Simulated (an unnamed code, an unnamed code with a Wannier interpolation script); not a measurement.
# G0W0 band structure of CaSnO3 (R-3), part 2 of 2

Aim: the G0W0 bands of CaSnO3 (R-3) along the symmetry lines, with the gap off the mesh.

unnamed code; LDA, Wannier functions and G0W0, plane waves, PAW. Known limits of the many-body steps: not at the basis limit; no spin-orbit coupling.

So far. Step 2 (LDA bands): The gap is indirect, with the least direct gap 0.30 eV higher. Step 3 (Wannier functions (O:2p Sn:5s Sn:5p) on 8×8×8): Near the gap the model misses directly solved bands by 0.5 meV r.m.s. and by 8 meV at most in the window tested. This tests the starting bands, not the corrections carried with them.

**4. G0W0 at every point of the mesh: 4×4×4 mesh, 554 empty bands, screening to 150 eV**

Now the one-shot GW correction: screening in the RPA, then the self-energy of the levels asked for.

This step: G0W0 on LDA, plane waves, PAW.

Contents of input.yaml:

```yaml
crystal:
  lattice:
    - [2.7435189152, 1.5839713842, 5.0955018022]
    - [-2.7435189152, 1.5839713842, 5.0955018022]
    - [0.0, -3.1679427685, 5.0955018022]
  atoms:
    - { symbol: Ca, position: [0.6382321708, 0.6382321708, 0.6382321708] }
    - { symbol: Ca, position: [0.3617678292, 0.3617678292, 0.3617678292] }
    - { symbol: Sn, position: [0.8458427573, 0.8458427573, 0.8458427573] }
    - { symbol: Sn, position: [0.1541572427, 0.1541572427, 0.1541572427] }
    - { symbol: O, position: [0.7909799482, 0.0357120763, 0.4445646786] }
    - { symbol: O, position: [0.0357120763, 0.4445646786, 0.7909799482] }
    - { symbol: O, position: [0.4445646786, 0.7909799482, 0.0357120763] }
    - { symbol: O, position: [0.2090200518, 0.9642879237, 0.5554353214] }
    - { symbol: O, position: [0.9642879237, 0.5554353214, 0.2090200518] }
    - { symbol: O, position: [0.5554353214, 0.2090200518, 0.9642879237] }
kpoints:
  mp_grid: { grid: [4, 4, 4] }
hamiltonian:
  xc: lda
scf:
  occupations: { method: fixed }
gw:
  n_empty_bands: 554
  ecut_chi: 150.0
  qp_bands: [v18, c2]
  screening: { model: contour_deformation }
```

Started as:

```
$ dft run input.yaml --threads 3 --pin off --max-ram 92160MiB --backend cuda --events-out ev --progress --plain --runs-dir out --devices 1 --max-vram 13GiB
```

Numbers of over 12 decimals in the logs are rounded to 6 here.

The log of the run:

```text
GPUs: using 1 of 1 available (devices: 1).
[...]
GPU FFT provider: cuFFT
GPU libraries: cuBLAS 13.8.2, cuFFT 12.4.0, cuSOLVER 12.3.4
Crystal: 10 atoms, lattice volume = 132.860 Å³
Basis set: ecut = 420 eV, 2579 PW (Γ)
Bands: 52, of which v1, the nominal top of the filled ones, is band 42 counted from 1 (41 counted from 0)
Symmetry: 6 space group operations
[...]
k-points: 14 of 64
[...]
GPU buffer pool allocated for 91125 grid points (all kernels)
[...]
SCF iter   1: F=—  HF=-18644.392689 eV  |F-HF|=—  |Δ(HF+E_count)|=         —  Δρ=1.67e-2  dr2=3.25e-1  ethr=1.77e-3  ⟨swp⟩=5.1  Hψ=2589  notcnv=0  defer=104
[...]
SCF iter   7: F=-18644.301297 eV  HF=-18644.301297 eV  |F-HF|=3.82e-10  |Δ(HF+E_count)|=   5.09e-8  Δρ=4.07e-6  dr2=3.54e-8  ethr=1.19e-10  ⟨swp⟩=15.1  Hψ=3713  notcnv=0
SCF 1 converged in 7 iterations: F = -18644.301297 eV  dr2 = 3.54e-8
[...]
G₀W₀ screening: q 1/14
[... further progress lines ...]
[...]
SCF converged after 7 iterations
Free energy (F): -18644.301297 eV
[...]
Internal energy: -18644.301297 eV  (E = F + TS)
E sigma→0 (E₀):  -18644.301297 eV
Fermi energy:    7.228603 eV
[...]
--- Band table (eV; the first three rows and the last of 14) ---
  k-point 0: bands = [... 38 lower, 6.9126, 6.9126, 6.9527, 6.9527, 10.3311, 13.5020, 14.0049, 14.3209, ... 6 higher]
  k-point 1: bands = [... 38 lower, 6.8455, 6.9709, 6.9913, 7.1236, 11.2812, 13.2860, 13.7696, 14.0593, ... 6 higher]
  k-point 2: bands = [... 38 lower, 6.9462, 6.9780, 6.9926, 7.1210, 12.3484, 12.8660, 13.8523, 13.9990, ... 6 higher]
  k-point 13: bands = [... 38 lower, 6.9654, 6.9654, 7.1475, 7.1475, 11.6859, 13.2761, 13.8560, 14.5286, ... 6 higher]
--- G₀W₀: contour deformation, 6 samples at zero and on the imaginary axis and 3 off it, 64 q-points, 554 empty bands' worth ---
  eigenvalues of the whole cell's RPA ε∞ on this k-mesh (on a slab, of 1 + 4πα/V) = 3.5587, 3.9267, 3.9267; static W/v taken at q = 0 is 0.262442
  bands read: the sum over 596 bands ends inside a degenerate multiplet in 3 slots, whose members it reads at an even weight; the widest, k=0: bands 596 to 597 (counted from 1) at 1/2 each
    ik  band        ε_KS         Σx   Σc(E_QP)       V_xc       Z   E_QP_lin       E_QP  E_QP is
     0    25      0.7644   -22.8352     4.6445   -17.4437  0.7221     0.0623     0.0174  root
     0    26      2.2860   -24.0432     5.0236   -18.1942  0.6811     1.4822     1.4606  root
     0    27      3.4882   -23.1720     4.5653   -17.7844  0.7181     2.6416     2.6659  root
     0    28      4.0263   -24.3996     4.8075   -18.7108  0.7210     3.1211     3.1450  root
     0    29      4.0263   -24.3996     4.8075   -18.7108  0.7210     3.1211     3.1450  root
     0    30      4.2497   -23.2442     4.6798   -17.6728  0.7242     3.3361     3.3581  root
     0    31      4.2497   -23.2442     4.6798   -17.6728  0.7242     3.3361     3.3581  root
     0    32      6.2223   -24.5954     4.7697   -18.8542  0.7463     5.2337     5.2509  root
     0    33      6.3397   -25.3416     4.6694   -19.7985  0.7470     5.4531     5.4662  root
     0    34      6.4877   -25.3679     4.3860   -20.2040  0.7509     5.7004     5.7098  root
     0    35      6.4877   -25.3679     4.3860   -20.2040  0.7509     5.7004     5.7098  root
     0    36      6.5550   -25.6059     4.3754   -20.4717  0.7519     5.7875     5.7962  root
     0    37      6.5550   -25.6059     4.3754   -20.4717  0.7519     5.7875     5.7962  root
     0    38      6.9019   -25.5635     4.4173   -20.3946  0.7508     6.1421     6.1503  root
[...]
13    40      6.9654   -25.8434     4.3012   -20.7803  0.7541     6.1953     6.2036  root
    13    41      7.1475   -26.2033     4.3742   -21.0706  0.7538     6.3809     6.3890  root
    13    42      7.1475   -26.2033     4.3742   -21.0706  0.7538     6.3809     6.3890  root
    13    43     11.6859   -14.4941    -3.6937   -19.4878  0.8013    13.0002    12.9858  root
    13    44     13.2761   -12.7215    -4.4632   -18.6985  0.8017    14.8159    14.7898  root
```

Run time: 5.8 min. Hardware: 1 × NVIDIA H100 80GB HBM3 (shared by 6 runs) with 3 threads of AMD EPYC 7R13 (Zen 3), shared host; peak memory 1.9 GiB.

This step gave:

```
bands summed                                 : 596
RPA ε∞ on this mesh (eigenvalues)            : 3.559, 3.927, 3.927
plane waves in the screening matrix          : 551
q-points in the mesh                         : 64
G0W0 gap on the mesh                         : 4.904 eV
k of the valence top                         : 0, 0.25, 0.25
k of the conduction bottom                   : 0, 0, 0
starting gap on the mesh                     : 3.102 eV
Z at the valence top                         : 0.7533
Z at the conduction bottom                   : 0.8190
least direct G0W0 gap on the computed points : 5.163 eV
```

The gap on the mesh goes from 3.10 eV to 4.90 eV, a correction of +1.80 eV. Between the two edge states, bare exchange in place of the xc potential would open the gap by 9.64 eV, and correlation takes back 7.84 eV. The start differs from the 3.08 eV found before because this mesh misses an edge.

**5. Interpolating the corrections**

A script adds the corrections, carried to the Wannier functions and back, to the LDA levels, along the path and on a 13×13×13 mesh.

- G0W0 gap over the zone: 4.874 eV
- conduction bottom at: Γ
- starting gap over the zone: 3.073 eV
- least direct G0W0 gap: 5.163 eV
- G0W0 gap on the mesh: 4.904 eV
- valence width, start: 6.582 eV
- valence width, G0W0: 6.579 eV
- gap by a rigid shift: 4.875 eV

Levels solved directly plus the interpolated quasiparticle correction. Limits: finite bands, cutoff and mesh; no spin-orbit coupling. Quasiparticle bands along the path, in eV, zero at the valence-band top of each set:

| point | band 39 | band 40 | band 41 | band 42 | band 43 |
| --- | --- | --- | --- | --- | --- |
| Γ | -0.34 | -0.33 | -0.28 | -0.28 | 4.89 |
| halfway | -0.32 | -0.32 | -0.14 | -0.14 | 5.64 |
| T | -0.27 | -0.27 | -0.09 | -0.09 | 6.51 |
| halfway | -0.47 | -0.35 | -0.07 | -0.02 | 6.83 |
| H2 | -0.38 | -0.36 | -0.25 | -0.14 | 7.45 |
| jump to H0 | -0.38 | -0.36 | -0.25 | -0.14 | 7.45 |
| halfway | -0.41 | -0.31 | -0.18 | -0.04 | 7.36 |
| L | -0.33 | -0.30 | -0.24 | -0.16 | 7.28 |
| halfway | -0.41 | -0.28 | -0.24 | -0.11 | 5.97 |
| Γ | -0.34 | -0.33 | -0.28 | -0.28 | 4.89 |
| halfway | -0.36 | -0.33 | -0.11 | -0.07 | 6.33 |
| S0 | -0.38 | -0.26 | -0.24 | -0.16 | 7.53 |
| jump to S2 | -0.38 | -0.26 | -0.24 | -0.16 | 7.53 |
| halfway | -0.48 | -0.37 | -0.23 | -0.22 | 7.31 |
| F | -0.53 | -0.46 | -0.27 | -0.22 | 7.22 |
| halfway | -0.50 | -0.34 | -0.18 | -0.02 | 6.09 |
| Γ | -0.34 | -0.33 | -0.28 | -0.28 | 4.89 |

The same for LDA:

| point | band 39 | band 40 | band 41 | band 42 | band 43 |
| --- | --- | --- | --- | --- | --- |
| Γ | -0.34 | -0.34 | -0.30 | -0.30 | 3.08 |
| T | -0.28 | -0.28 | -0.10 | -0.10 | 4.44 |
| H2 | -0.37 | -0.32 | -0.26 | -0.11 | 5.18 |
| H0 | -0.37 | -0.32 | -0.26 | -0.11 | 5.18 |
| L | -0.30 | -0.27 | -0.26 | -0.13 | 5.10 |
| Γ | -0.34 | -0.34 | -0.30 | -0.30 | 3.08 |
| S0 | -0.36 | -0.26 | -0.22 | -0.14 | 5.24 |
| S2 | -0.36 | -0.26 | -0.22 | -0.14 | 5.24 |
| F | -0.50 | -0.45 | -0.22 | -0.21 | 4.96 |
| Γ | -0.34 | -0.34 | -0.30 | -0.30 | 3.08 |

Corrections by starting level (eV, on the run's own energy scale, so only their differences matter):

| start | correction |
| --- | --- |
| -6.55 | −0.77 |
| -5.05 | −0.80 |
| -3.69 | −0.84 |
| -3.20 | −0.88 |
| -2.85 | −0.89 |
| -2.30 | −0.84 |
| -1.54 | −0.83 |
| -1.19 | −0.95 |
| -0.92 | −0.86 |
| -0.74 | −0.78 |
| -0.60 | −0.76 |
| -0.35 | −0.78 |
| -0.26 | −0.76 |
| -0.10 | −0.79 |
| -0.01 | −0.79 |
| 3.10 | +1.03 |
| 4.46 | +1.30 |
| 6.06 | +1.58 |

**6. LDA+SOC bands, for comparison**

Spin-orbit coupling can split or shift the edges; a non-collinear run measures by how much.

This step: DFT, LDA with spin-orbit coupling, plane waves, PAW.

Edit input.yaml of step 4 so:

```diff
@@ -18,2 +18,8 @@
   mp_grid: { grid: [4, 4, 4] }
+  band_path:
+    path:
+      - [[0.0, 0.0, 0.0], [-0.5, -0.5, -0.5], [-0.5, -0.23108797, -0.76891203]]
+      - [[-0.23108797, 0.23108797, -0.5], [0.0, 0.0, -0.5], [0.0, 0.0, 0.0], [0.0, 0.36554398, -0.36554398]]
+      - [[-0.36554398, 0.0, -0.63445602], [-0.5, 0.0, -0.5], [0.0, 0.0, 0.0]]
+    npoints: 10
 hamiltonian:
@@ -21,7 +27,8 @@
 scf:
-  occupations: { method: fixed }
-gw:
-  n_empty_bands: 554
-  ecut_chi: 150.0
-  qp_bands: [v18, c2]
-  screening: { model: contour_deformation }
+  occupations: { method: fermi_dirac, width: 0.02 }
+  n_extra_bands: 14
+magnetization:
+  noncollinear: true
+  spin_orbit: true
+output:
+  eigenvalues: true
```

The log of the run:

```text
[...]
GPUs: using 1 of 1 available (devices: 1).
[...]
non-collinear run that drives no moment, with spin-orbit: no starting moment large enough to seed its density (crystal.atoms[].spin), no starting occupations that ask for one, no magnetisation constraint and no magnetic field, so the semilocal B_xc is pinned to zero
[...]
GPU FFT provider: cuFFT
GPU libraries: cuBLAS 13.8.2, cuFFT 12.4.0, cuSOLVER 12.3.4
Crystal: 10 atoms, lattice volume = 132.860 Å³
Basis set: ecut = 420 eV, 2579 PW (Γ)
Bands: 98, of which v1, the nominal top of the filled ones, is band 84 counted from 1 (83 counted from 0)
Symmetry: 6 space group operations + 6 with time reversal
[...]
k-points: 14 of 64
Projection manifold: j_resolved (fully-relativistic pseudo-atomic orbitals)
[...]
GPU buffer pool allocated for 91125 grid points (all kernels)
[...]
SCF iter   1: F=—  HF=-18653.222290 eV  |F-HF|=—  |Δ(HF+E_count)|=         —  Δρ=7.65e-2  dr2=1.39e1  dr2_m=0.00e0 (ungated)  ethr=3.10e-3  |M|=0.00e0 ∫|m|=0.00e0 μB  |m|>n=0.0e0 m-floor=0.0e0 τ_xc=0.0e0  β_m=0.30  ⟨swp⟩=9.9  Hψ=3859  notcnv=0  defer=4
[...]
spin=Noncollinear: Resta preconditioning applied to the charge; magnetization (m_x, m_y, m_z) channels mix plain (no charge-response kernel on spin).
SCF iter   2: F=—  HF=-18650.555450 eV  |F-HF|=—  |Δ(HF+E_count)|=    2.67e0  Δρ=4.97e-2  dr2=5.84e0  dr2_m=0.00e0 (ungated)  ethr=3.10e-3  |M|=0.00e0 ∫|m|=0.00e0 μB  |m|>n=0.0e0 m-floor=0.0e0 τ_xc=0.0e0  β_m=0.56  ⟨swp⟩=3.1  Hψ=1463  notcnv=0  defer=90
[...]
SCF iter  10: F=-18648.457260 eV  HF=-18648.457260 eV  |F-HF|=0.00e0  |Δ(HF+E_count)|=   1.67e-8  Δρ=1.39e-6  dr2=3.00e-9  dr2_m=0.00e0 (ungated)  ethr=1.19e-10  |M|=0.00e0 ∫|m|=0.00e0 μB  |m|>n=0.0e0 m-floor=0.0e0 τ_xc=0.0e0  ⟨swp⟩=16.4  Hψ=2940  notcnv=0
SCF 1 converged in 10 iterations: F = -18648.457260 eV  dr2 = 3.00e-9
[...]
SCF converged after 10 iterations
Magnetization: |M| = 0.0000 μB,  M = (+0.0000, +0.0000, +0.0000) μB
Absolute magnetization: 0.0000 μB (∫|m|)
  site 0: m = (+0.0000, +0.0000, +0.0000) μB, |m| = 0.0000 μB  (R = 0.94 Å)
  site 1: m = (+0.0000, +0.0000, +0.0000) μB, |m| = 0.0000 μB  (R = 0.94 Å)
  site 2: m = (+0.0000, +0.0000, +0.0000) μB, |m| = 0.0000 μB  (R = 0.85 Å)
  site 3: m = (+0.0000, +0.0000, +0.0000) μB, |m| = 0.0000 μB  (R = 0.85 Å)
  site 4: m = (+0.0000, +0.0000, +0.0000) μB, |m| = 0.0000 μB  (R = 0.85 Å)
  site 5: m = (+0.0000, +0.0000, +0.0000) μB, |m| = 0.0000 μB  (R = 0.85 Å)
  site 6: m = (+0.0000, +0.0000, +0.0000) μB, |m| = 0.0000 μB  (R = 0.85 Å)
  site 7: m = (+0.0000, +0.0000, +0.0000) μB, |m| = 0.0000 μB  (R = 0.85 Å)
  site 8: m = (+0.0000, +0.0000, +0.0000) μB, |m| = 0.0000 μB  (R = 0.85 Å)
  site 9: m = (+0.0000, +0.0000, +0.0000) μB, |m| = 0.0000 μB  (R = 0.85 Å)
Free energy (F): -18648.457260 eV
[...]
Internal energy: -18648.457260 eV  (E = F + TS)
E sigma→0 (E₀):  -18648.457260 eV
Fermi energy:    8.811797 eV
[...]
--- Band table (eV; the first three rows and the last of 14) ---
  k-point 0: bands = [... 80 lower, 6.9505, 6.9505, 6.9607, 6.9607, 10.3331, 10.3331, 13.5016, 13.5016, ... 10 higher]
  k-point 1: bands = [... 80 lower, 6.9908, 6.9908, 7.1230, 7.1230, 11.2830, 11.2830, 13.2874, 13.2874, ... 10 higher]
  k-point 2: bands = [... 80 lower, 6.9933, 6.9933, 7.1199, 7.1199, 12.3507, 12.3507, 12.8690, 12.8690, ... 10 higher]
  k-point 13: bands = [... 80 lower, 7.1395, 7.1395, 7.1537, 7.1537, 11.6886, 11.6886, 13.2750, 13.2750, ... 10 higher]
```

The job ended after 12 s (1 × NVIDIA H100 80GB HBM3 (shared by 6 runs) with 3 threads; peak memory 1.6 GiB).

Numbers from this step:

```yaml
filled_bands: 84
gap: 3.084 eV
valence_top_at: k = (-0.300, 0.000, -0.300)
conduction_bottom_at: Γ
least_direct_gap: 3.372 eV
```

The gap is that of LDA.

Electronic bands along the path, in eV, zero at the top of the highest nominally filled band:

| point | band 81 | band 82 | band 83 | band 84 | band 85 | band 86 | band 87 | band 88 |
| --- | --- | --- | --- | --- | --- | --- | --- | --- |
| Γ | -0.30 | -0.30 | -0.29 | -0.29 | 3.08 | 3.08 | 6.25 | 6.25 |
| halfway | -0.17 | -0.17 | -0.16 | -0.16 | 3.74 | 3.74 | 6.07 | 6.07 |
| T | -0.11 | -0.11 | -0.10 | -0.10 | 4.44 | 4.44 | 6.03 | 6.03 |
| halfway | -0.08 | -0.08 | -0.03 | -0.03 | 4.67 | 4.67 | 5.99 | 5.99 |
| H2 | -0.26 | -0.26 | -0.11 | -0.11 | 5.18 | 5.18 | 5.48 | 5.48 |
| jump to H0 | -0.26 | -0.26 | -0.11 | -0.11 | 5.18 | 5.18 | 5.48 | 5.48 |
| halfway | -0.17 | -0.17 | -0.04 | -0.04 | 5.14 | 5.14 | 5.55 | 5.55 |
| L | -0.26 | -0.26 | -0.13 | -0.13 | 5.10 | 5.10 | 5.62 | 5.62 |
| halfway | -0.26 | -0.26 | -0.13 | -0.13 | 4.03 | 4.03 | 6.04 | 6.04 |
| Γ | -0.30 | -0.30 | -0.29 | -0.29 | 3.08 | 3.08 | 6.25 | 6.25 |
| halfway | -0.14 | -0.14 | -0.07 | -0.07 | 4.32 | 4.32 | 5.99 | 5.99 |
| S0 | -0.22 | -0.22 | -0.14 | -0.14 | 5.25 | 5.25 | 5.39 | 5.39 |
| jump to S2 | -0.22 | -0.22 | -0.14 | -0.14 | 5.25 | 5.25 | 5.39 | 5.39 |
| halfway | -0.21 | -0.21 | -0.19 | -0.19 | 5.05 | 5.05 | 5.51 | 5.51 |
| F | -0.22 | -0.22 | -0.21 | -0.21 | 4.96 | 4.96 | 5.55 | 5.55 |
| halfway | -0.17 | -0.17 | -0.03 | -0.03 | 4.10 | 4.10 | 6.06 | 6.06 |
| Γ | -0.30 | -0.30 | -0.29 | -0.29 | 3.08 | 3.08 | 6.25 | 6.25 |

**7. What came out**

```yaml
lda_gap: 3.07 eV
g0w0_gap_over_the_zone: 4.87 eV, indirect
least_direct_g0w0_gap_in_the_model: 5.16 eV
with_the_spin_orbit_change: 4.88 eV
gw_settings: 4×4×4 mesh, 554 empty bands, screening to 150 eV
known_limits: not at the basis limit; no spin-orbit coupling
```

In words: The Wannier model follows the LDA bands to under 1 meV r.m.s. near the gap. The G0W0 gap over the zone is 4.87 eV, indirect, from k = (0.393, 0.254, 0.022) to Γ; on the mesh alone it is 4.90 eV, and a rigid shift of the LDA bands would give 4.87 eV. The valence width in the model goes from 6.58 eV to 6.58 eV. LDA+SOC gives a gap of 3.08 eV on the same path, a spin-orbit change of +0.003 eV that would bring the G0W0 gap to 4.88 eV. Bands and cutoff are finite, so the gap is not at the basis limit. The miss can reach some tenths of an eV and take either sign; the mesh is an error of its own. Above the frozen window of the model the interpolated levels need not meet the computed ones, even at points of the mesh.

[Paths, hosts, dates, memory and timing lines, banners, echoed tables and standing remarks are left out of the program output.]

[Logs are printed without paths, hosts, clocks, repeated set-up lines and the standing remarks that a program may print on its own settings, such as how far it seeks lower states.]

[Runs of the session that timed out or met a known fault of the program may be left out.]

[Hosts, paths, dates, database ids (printed as entryN), source tags and the programs' standing remarks are cut or masked in the printed files.]
